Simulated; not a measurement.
# Grüneisen parameters and expansion of TlCl (Pm-3m), part 3 of 4

Wanted: mode Grüneisen parameters of TlCl and a free-energy fit over volumes.

DFT PBE, scalar-relativistic, plane waves, PAW.

So far, highest frequency (cm⁻¹): step 5 (lattice dynamics at this volume, V/V0 1) 153.

The database entry behind the starting cell differs from later determinations by our own check (0.1 to 0.3 % short, probably kX units), so it need not match the best structure at ambient conditions.

## Step 7: Phonons, V/V0 1.015

The same q-mesh and k-mesh are kept at every volume, so that much of their error can cancel in the differences.

The input, input.yaml:

```yaml
crystal:
  lattice:
    - [3.919239064, 0.0, 0.0]
    - [0.0, 3.919239064, 0.0]
    - [0.0, 0.0, 3.919239064]
  atoms:
    - { symbol: Tl, position: [0.0, 0.0, 0.0] }
    - { symbol: Cl, position: [0.5, 0.5, 0.5] }
kpoints:
  mp_grid: { grid: [8, 8, 8] }
hamiltonian:
  xc: pbe
scf:
  occupations: { method: fixed }
output:
  eigenvalues: true
phonons:
  method: dfpt
  dielectric: true
  rigid_motions: translations
  qmesh: [4, 4, 4]
  temperatures: { t_max: 1000, t_step: 50 }
  qpath:
    path:
      - [[0.0, 0.0, 0.0], [0.0, 0.5, 0.0], [0.5, 0.5, 0.0], [0.0, 0.0, 0.0], [0.5, 0.5, 0.5], [0.0, 0.5, 0.0]]
      - [[0.5, 0.5, 0.5], [0.5, 0.5, 0.0]]
    npoints: 10
```

Run with:

```
dft run input.yaml --threads 2 --pin off --max-ram 5120MiB --backend cpu --events-out ev --progress --plain --runs-dir out
```

Numbers of over 12 decimals in the logs are rounded to 6 here.

What it wrote:

```text
[...]
Crystal: 2 atoms, lattice volume = 60.201 Å³
Basis set: ecut = 420 eV, 1189 PW (Γ), exchange–correlation on 54×54×54 points (8 copies of the dense FFT grid, shifted against one another)
Bands: 14, of which v1, the nominal top of the filled ones, is band 10 counted from 1 (9 counted from 0)
Symmetry: 48 space group operations
k-points: 75 of 512 (irreducible under 8 space group operations, time reversal used)
[...]
optical modes at Γ + LO–TO along q̂ = [0.0000, 1.0000, 0.0000]:
      ω (cm⁻¹)  modes    IR ((D/Å)²/amu)
        -12.39      2             5.9279
        144.73      1             2.9639
  optical modes at Γ + LO–TO along q̂ = [0.0000, 0.0000, 1.0000]:
      ω (cm⁻¹)  modes    IR ((D/Å)²/amu)
        -12.39      2             5.9279
        144.73      1             2.9639
--- Phonons (arbitrary-q DFPT): 10 irreducible q on the 4×4×4 mesh ---
[...]
interpolated dispersion: 63 rows × 6 modes
[...]
[key lines of the parts left out:]
SCF converged after 11 iterations
Free energy (F): -12525.608961 eV
Fermi energy:    4.344675 eV
```

Wall time 3.3 min (2 threads of Arm Neoverse V2, shared host); peak memory 0.82 GiB.

The lowest solved frequency is -18.1 cm⁻¹, so the cell is unstable here and gives no valid free energy.

## Step 8: A cell at another volume, V/V0 0.985

Symmetry fixes every atom, so a single point at the scaled cell gives the energy and pressure of this member.

The cell differs from the one that the last finished run ended in (a 3.919 → 3.880 Å, b 3.919 → 3.880 Å, c 3.919 → 3.880 Å).

input.yaml, the sections that differ from step 7:

```yaml
crystal:
  lattice:
    - [3.8802390731, 0.0, 0.0]
    - [0.0, 3.8802390731, 0.0]
    - [0.0, 0.0, 3.8802390731]
  atoms:
    - { symbol: Tl, position: [0.0, 0.0, 0.0] }
    - { symbol: Cl, position: [0.5, 0.5, 0.5] }
output:
  forces: true
  stress: true
  eigenvalues: true
# kpoints, hamiltonian, scf: as in step 7
# phonons: removed
```

What it wrote:

```text
[...]
Crystal: 2 atoms, lattice volume = 58.422 Å³
Basis set: ecut = 420 eV, 1189 PW (Γ), exchange–correlation on 54×54×54 points (8 copies of the dense FFT grid, shifted against one another)
Bands: 14, of which v1, the nominal top of the filled ones, is band 10 counted from 1 (9 counted from 0)
Symmetry: 48 space group operations
[...]
k-points: 35 of 512
[...]
P = ⅓ Tr σ = 0.3477 GPa (3.477 kbar)
--- Band table (eV; the first three rows and the last of 35) ---
  k-point 0: bands = [... 6 lower, 0.2632, 3.3634, 3.3634, 3.3634, 12.4152, 12.4152, 12.4152, 12.6125]
  k-point 1: bands = [... 6 lower, 0.1448, 3.4182, 3.4182, 3.4720, 10.9246, 12.2486, 12.2486, 12.7090]
  k-point 2: bands = [... 6 lower, -0.1314, 3.5552, 3.5552, 3.8084, 9.1513, 11.8441, 11.8441, 12.9845]
  k-point 34: bands = [... 6 lower, 2.5415, 2.8863, 2.8863, 2.8863, 7.3971, 7.3971, 7.3971, 17.3747]
[key lines of the parts left out:]
SCF converged after 10 iterations
Free energy (F): -12525.608892 eV
Fermi energy:    4.731422 eV
```

Wall time 0.94 s (2 threads); peak memory 0.3 GiB; 1.7 s of CPU time.

The run ends at a pressure of 0.35 GPa.

## Step 9: Phonons, V/V0 0.985

Phonons at this volume give one point of F(V, T); meshes stay fixed along the series.

input.yaml, the sections that differ from step 8:

```yaml
output:
  eigenvalues: true
phonons:
  method: dfpt
  dielectric: true
  rigid_motions: translations
  qmesh: [4, 4, 4]
  temperatures: { t_max: 1000, t_step: 50 }
  qpath:
    path:
      - [[0.0, 0.0, 0.0], [0.0, 0.5, 0.0], [0.5, 0.5, 0.0], [0.0, 0.0, 0.0], [0.5, 0.5, 0.5], [0.0, 0.5, 0.0]]
      - [[0.5, 0.5, 0.5], [0.5, 0.5, 0.0]]
    npoints: 10
# crystal, kpoints, hamiltonian, scf: as in step 8
```

What it wrote:

```text
[...]
Crystal: 2 atoms, lattice volume = 58.422 Å³
Basis set: ecut = 420 eV, 1189 PW (Γ), exchange–correlation on 54×54×54 points (8 copies of the dense FFT grid, shifted against one another)
Bands: 14, of which v1, the nominal top of the filled ones, is band 10 counted from 1 (9 counted from 0)
Symmetry: 48 space group operations
k-points: 75 of 512 (irreducible under 8 space group operations, time reversal used)
[...]
optical modes at Γ + LO–TO along q̂ = [0.0000, 1.0000, 0.0000]:
      ω (cm⁻¹)  modes    IR ((D/Å)²/amu)
         29.78      2             6.1024
        150.37      1             3.0512
  optical modes at Γ + LO–TO along q̂ = [0.0000, 0.0000, 1.0000]:
      ω (cm⁻¹)  modes    IR ((D/Å)²/amu)
         29.78      2             6.1024
        150.37      1             3.0512
--- Phonons (arbitrary-q DFPT): 10 irreducible q on the 4×4×4 mesh ---
[...]
interpolated dispersion: 63 rows × 6 modes
[...]
[key lines of the parts left out:]
SCF converged after 10 iterations
Free energy (F): -12525.608892 eV
Fermi energy:    4.731423 eV
```

It took 2.8 min on 2 threads; peak memory 0.87 GiB; 5.6 min of CPU time.

LO-TO term included. The phonon branches at the labelled points (cm⁻¹):

```
    point  branch 1  branch 2  branch 3  branch 4  branch 5  branch 6
        Γ         0         0         0        30        30       150
  halfway         8         8        47        55        55       154
        X         5         5        67        72        72       156
  halfway        -9        30        56        62        80       126
        M       -14        42        42        51        82        82
  halfway        -3        31        49        58        65       134
        Γ         0         0         0        30        30       150
  halfway        30        30        43        86        86       112
        R        41        41        41       123       123       123
  halfway        29        30        49        70       103       114
        X         5         5        67        72        72       156
jump to R        41        41        41       123       123       123
  halfway        28        42        42        98       105       105
        M       -14        42        42        51        82        82
```

The phonon branches as a text plot (rows in cm⁻¹):

```
    152 |*********              ****                    **
    145 |         *           **    *                  *
    138 |          *                 **               *
    131 |                    *         *
    124 |                  **                ****    *    *
    117 |           *                       **  *** *      *
    110 |                 *             *  **    ***        *
    103 |            *                              *        *
     96 |             *  *               ***      *  *       **
     89 |               *               *             *        *
     81 |          ********                        *   *        *
     74 |      ****        **          *                **    *
     67 |     ******         *                      *  ***
     60 |    **   ***     *****      **              ***       *
     53 |   **      ****** ** **                     *          *
     46 |   *        ** ***  ***    *  **         ***
     39 | **         ******    **    **  **********       *******
     32 |* *        *      ***   ****   ***        **       *
     25 |          *          ***      *             *       *
     18 | *       *             *  ****               *       *
     11 |* ***   *             *** *                   **
      4 |**   ****            *  **                      *
     -4 |         **         *                                 *
    -11 |           *********                                   *
         Γ      X      M          Γ            R        X|R     M
```

The lowest solved frequency is -14.2 cm⁻¹, so the cell is unstable here and gives no valid free energy. The highest zone-centre mode (no LO–TO term) moved by +59.5 % for a volume change of -1.5 %.

## Step 10: A cell at another volume, V/V0 1.03

Symmetry fixes every atom, so a single point at the scaled cell gives the energy and pressure of this member.

The cell differs from the one that the last finished run ended in (a 3.880 → 3.938 Å, b 3.880 → 3.938 Å, c 3.880 → 3.938 Å).

input.yaml, the sections that differ from step 9:

```yaml
crystal:
  lattice:
    - [3.9384513272, 0.0, 0.0]
    - [0.0, 3.9384513272, 0.0]
    - [0.0, 0.0, 3.9384513272]
  atoms:
    - { symbol: Tl, position: [0.0, 0.0, 0.0] }
    - { symbol: Cl, position: [0.5, 0.5, 0.5] }
output:
  forces: true
  stress: true
  eigenvalues: true
# kpoints, hamiltonian, scf: as in step 9
# phonons: removed
```

What it wrote:

```text
[...]
Crystal: 2 atoms, lattice volume = 61.091 Å³
Basis set: ecut = 420 eV, 1213 PW (Γ), exchange–correlation on 54×54×54 points (8 copies of the dense FFT grid, shifted against one another)
Bands: 14, of which v1, the nominal top of the filled ones, is band 10 counted from 1 (9 counted from 0)
Symmetry: 48 space group operations
[...]
k-points: 35 of 512
[...]
--- Band table (eV; the first three rows and the last of 35) ---
  k-point 0: bands = [... 6 lower, -0.2100, 2.9858, 2.9858, 2.9858, 11.6765, 11.6765, 11.6765, 12.1414]
  k-point 1: bands = [... 6 lower, -0.3020, 3.0356, 3.0356, 3.0723, 10.2834, 11.5335, 11.5335, 12.2407]
  k-point 2: bands = [... 6 lower, -0.5225, 3.1599, 3.1599, 3.3567, 8.5566, 11.1825, 11.1825, 12.5256]
  k-point 34: bands = [... 6 lower, 1.9143, 2.5266, 2.5266, 2.5266, 6.9743, 6.9743, 6.9743, 16.5719]
[key lines of the parts left out:]
SCF converged after 10 iterations
Free energy (F): -12525.606392 eV
Fermi energy:    4.161487 eV
P = ⅓ Tr σ = -0.6058 GPa (-6.058 kbar)
```

Elapsed: 2 s, on 2 threads; peak memory 0.32 GiB.

The run ends at a pressure of -0.61 GPa.

## Step 11: Lattice dynamics at this volume, V/V0 1.03

Phonons at this volume give one point of F(V, T); meshes stay fixed along the series.

input.yaml, the sections that differ from step 10:

```yaml
output:
  eigenvalues: true
phonons:
  method: dfpt
  dielectric: true
  rigid_motions: translations
  qmesh: [4, 4, 4]
  temperatures: { t_max: 1000, t_step: 50 }
  qpath:
    path:
      - [[0.0, 0.0, 0.0], [0.0, 0.5, 0.0], [0.5, 0.5, 0.0], [0.0, 0.0, 0.0], [0.5, 0.5, 0.5], [0.0, 0.5, 0.0]]
      - [[0.5, 0.5, 0.5], [0.5, 0.5, 0.0]]
    npoints: 10
# crystal, kpoints, hamiltonian, scf: as in step 10
```

What it wrote:

```text
[...]
Crystal: 2 atoms, lattice volume = 61.091 Å³
Basis set: ecut = 420 eV, 1213 PW (Γ), exchange–correlation on 54×54×54 points (8 copies of the dense FFT grid, shifted against one another)
Bands: 14, of which v1, the nominal top of the filled ones, is band 10 counted from 1 (9 counted from 0)
Symmetry: 48 space group operations
k-points: 75 of 512 (irreducible under 8 space group operations, time reversal used)
[...]
optical modes at Γ + LO–TO along q̂ = [0.0000, 1.0000, 0.0000]:
      ω (cm⁻¹)  modes    IR ((D/Å)²/amu)
        -24.94      2             5.8466
        142.05      1             2.9233
  optical modes at Γ + LO–TO along q̂ = [0.0000, 0.0000, 1.0000]:
      ω (cm⁻¹)  modes    IR ((D/Å)²/amu)
        -24.94      2             5.8466
        142.05      1             2.9233
--- Phonons (arbitrary-q DFPT): 10 irreducible q on the 4×4×4 mesh ---
[...]
interpolated dispersion: 63 rows × 6 modes
[...]
[key lines of the parts left out:]
SCF converged after 10 iterations
Free energy (F): -12525.606392 eV
Fermi energy:    4.161454 eV
```

The job ended after 3.2 min (2 threads; peak memory 0.83 GiB; 6.4 min of CPU time).

LO-TO term included. Phonon branches along the path, in cm⁻¹:

```
    point  branch 1  branch 2  branch 3  branch 4  branch 5  branch 6
        Γ       -25       -25         0         0         0       142
  halfway       -12       -12        37        37        45       145
        X       -13       -13        56        56        63       147
  halfway       -17        24        45        52        67       117
        M       -20        28        37        37        72        72
  halfway       -15        24        41        44        53       126
        Γ       -25       -25         0         0         0       142
  halfway        25        25        35        74        74       104
        R        36        36        36       111       111       111
  halfway        22        24        41        60        91       104
        X       -13       -13        56        56        63       147
jump to R        36        36        36       111       111       111
  halfway        23        37        37        86        94        94
        M       -20        28        37        37        72        72
```

The phonon branches as a text plot (rows in cm⁻¹):

```
    143 |*********              ****                    **
    136 |         *           **    *                  *
    129 |          *         *       **               *
    122 |                              *
    115 |                  **                 **     *
    107 |           *                       **  *** *     **
    100 |                 *             *  *     ***       **
     93 |            *   *               ** *       *       **
     86 |             *                  ***      *          *
     79 |               *                            *        **
     72 |           *******             *          *  *         *
     65 |      *****       **                          ***    *
     57 |     ******                   *            ******
     50 |    **   ***        *                         *       *
     43 |   **      ***  ******      **             ***
     36 |   *        ******   **     ***************      *******
     29 |  *        ***** ***  *    *    ***      **       **
     22 | **       *         ** *   *  **           *        *
     14 |         *            *** * **              *
      7 |**                      * *                  *
      0 |*                        *                           *
     -7 |                       *   *                  *
    -14 |  **********     *******                       **     *
    -21 |**          *****       ***                            *
         Γ      X      M          Γ            R        X|R     M
```

The lowest solved frequency is -24.9 cm⁻¹, so the cell is unstable here and gives no valid free energy.

## Step 12: Single point at a scaled cell, V/V0 0.97

Symmetry fixes every atom, so a single point at the scaled cell gives the energy and pressure of this member.

The cell differs from the one that the last finished run ended in (a 3.938 → 3.860 Å, b 3.938 → 3.860 Å, c 3.938 → 3.860 Å).

input.yaml, the sections that differ from step 11:

```yaml
crystal:
  lattice:
    - [3.8604415905, 0.0, 0.0]
    - [0.0, 3.8604415905, 0.0]
    - [0.0, 0.0, 3.8604415905]
  atoms:
    - { symbol: Tl, position: [0.0, 0.0, 0.0] }
    - { symbol: Cl, position: [0.5, 0.5, 0.5] }
output:
  forces: true
  stress: true
  eigenvalues: true
  write_density: true
  write_potential: true
  elf: true
  volumetric_format: npy
# kpoints, hamiltonian, scf: as in step 11
# phonons: removed
```

What it wrote:

```text
[...]
Crystal: 2 atoms, lattice volume = 57.532 Å³
Basis set: ecut = 420 eV, 1141 PW (Γ), exchange–correlation on 54×54×54 points (8 copies of the dense FFT grid, shifted against one another)
Bands: 14, of which v1, the nominal top of the filled ones, is band 10 counted from 1 (9 counted from 0)
Symmetry: 48 space group operations
[...]
k-points: 35 of 512
[...]
P = ⅓ Tr σ = 0.7284 GPa (7.284 kbar)
--- Band table (eV; the first three rows and the last of 35) ---
  k-point 0: bands = [... 6 lower, 0.4312, 3.4979, 3.4979, 3.4979, 12.6766, 12.6766, 12.6766, 12.7788]
  k-point 1: bands = [... 6 lower, 0.3027, 3.5545, 3.5545, 3.6148, 11.1500, 12.5011, 12.5011, 12.8743]
  k-point 2: bands = [... 6 lower, 0.0058, 3.6961, 3.6961, 3.9703, 9.3625, 12.0768, 12.0768, 13.1460]
  k-point 34: bands = [... 6 lower, 2.7632, 3.0151, 3.0151, 3.0151, 7.5460, 7.5460, 7.5460, 17.6593]
[key lines of the parts left out:]
SCF converged after 10 iterations
Free energy (F): -12525.605922 eV
Fermi energy:    4.935564 eV
```

Wall time 1.1 s (2 threads); peak memory 0.31 GiB.

The run ends at a pressure of 0.73 GPa.

## Step 13: Lattice dynamics at this volume, V/V0 0.97

The same q-mesh and k-mesh are kept at every volume, so that much of their error can cancel in the differences.

input.yaml, the sections that differ from step 12:

```yaml
output:
  eigenvalues: true
phonons:
  method: dfpt
  dielectric: true
  rigid_motions: translations
  qmesh: [4, 4, 4]
  temperatures: { t_max: 1000, t_step: 50 }
  qpath:
    path:
      - [[0.0, 0.0, 0.0], [0.0, 0.5, 0.0], [0.5, 0.5, 0.0], [0.0, 0.0, 0.0], [0.5, 0.5, 0.5], [0.0, 0.5, 0.0]]
      - [[0.5, 0.5, 0.5], [0.5, 0.5, 0.0]]
    npoints: 10
# crystal, kpoints, hamiltonian, scf: as in step 12
```

What it wrote:

```text
[...]
Crystal: 2 atoms, lattice volume = 57.532 Å³
Basis set: ecut = 420 eV, 1141 PW (Γ), exchange–correlation on 54×54×54 points (8 copies of the dense FFT grid, shifted against one another)
Bands: 14, of which v1, the nominal top of the filled ones, is band 10 counted from 1 (9 counted from 0)
Symmetry: 48 space group operations
k-points: 75 of 512 (irreducible under 8 space group operations, time reversal used)
[...]
optical modes at Γ + LO–TO along q̂ = [0.0000, 1.0000, 0.0000]:
      ω (cm⁻¹)  modes    IR ((D/Å)²/amu)
         38.26      2             6.1955
        153.34      1             3.0977
  optical modes at Γ + LO–TO along q̂ = [0.0000, 0.0000, 1.0000]:
      ω (cm⁻¹)  modes    IR ((D/Å)²/amu)
         38.26      2             6.1955
        153.34      1             3.0977
--- Phonons (arbitrary-q DFPT): 10 irreducible q on the 4×4×4 mesh ---
[...]
interpolated dispersion: 63 rows × 6 modes
[...]
[key lines of the parts left out:]
SCF converged after 11 iterations
Free energy (F): -12525.605922 eV
Fermi energy:    4.935565 eV
```

It took 2.8 min on 2 threads; peak memory 0.86 GiB; 5.5 min of CPU time.

The lowest solved frequency is -11.5 cm⁻¹, so the cell is unstable here and gives no valid free energy. The highest zone-centre mode (no LO–TO term) moved by +104.9 % for a volume change of -3.0 %.

## Step 14: Single point at a scaled cell, V/V0 1.05

Symmetry fixes every atom, so a single point at the scaled cell gives the energy and pressure of this member.

The cell differs from the one that the last finished run ended in (a 3.860 → 3.964 Å, b 3.860 → 3.964 Å, c 3.860 → 3.964 Å).

input.yaml, the sections that differ from step 13:

```yaml
crystal:
  lattice:
    - [3.9637796845, 0.0, 0.0]
    - [0.0, 3.9637796845, 0.0]
    - [0.0, 0.0, 3.9637796845]
  atoms:
    - { symbol: Tl, position: [0.0, 0.0, 0.0] }
    - { symbol: Cl, position: [0.5, 0.5, 0.5] }
output:
  forces: true
  stress: true
  eigenvalues: true
# kpoints, hamiltonian, scf: as in step 13
# phonons: removed
```

What it wrote:

```text
[...]
Crystal: 2 atoms, lattice volume = 62.277 Å³
Basis set: ecut = 420 eV, 1213 PW (Γ), exchange–correlation on 54×54×54 points (8 copies of the dense FFT grid, shifted against one another)
Bands: 14, of which v1, the nominal top of the filled ones, is band 10 counted from 1 (9 counted from 0)
Symmetry: 48 space group operations
[...]
k-points: 35 of 512
[...]
--- Band table (eV; the first three rows and the last of 35) ---
  k-point 0: bands = [... 6 lower, -0.4066, 2.8293, 2.8293, 2.8293, 11.3685, 11.3685, 11.3685, 11.9445]
  k-point 1: bands = [... 6 lower, -0.4886, 2.8771, 2.8771, 2.9074, 10.0145, 11.2347, 11.2347, 12.0446]
  k-point 2: bands = [... 6 lower, -0.6872, 2.9963, 2.9963, 3.1708, 8.3096, 10.9048, 10.9048, 12.3330]
  k-point 34: bands = [... 6 lower, 1.6524, 2.3785, 2.3785, 2.3785, 6.7970, 6.7970, 6.7970, 16.2380]
[key lines of the parts left out:]
SCF converged after 10 iterations
Free energy (F): -12525.600592 eV
Fermi energy:    3.927082 eV
P = ⅓ Tr σ = -0.9522 GPa (-9.522 kbar)
```

It took 0.99 s on 2 threads; peak memory 0.31 GiB.

The run ends at a pressure of -0.95 GPa.

(Continued in part 4 of 4.)

[Logs are printed without paths, hosts, clocks, repeated set-up lines and the standing remarks that a program may print on its own settings, such as how far it seeks lower states.]

[Hosts, paths, dates, database ids (printed as entryN), source tags and the programs' standing remarks are cut or masked in the printed files.]

[A step with changed settings may run another functional than the one named; its input shows which.]

[Of the runs on displaced cells, only some may be shown.]
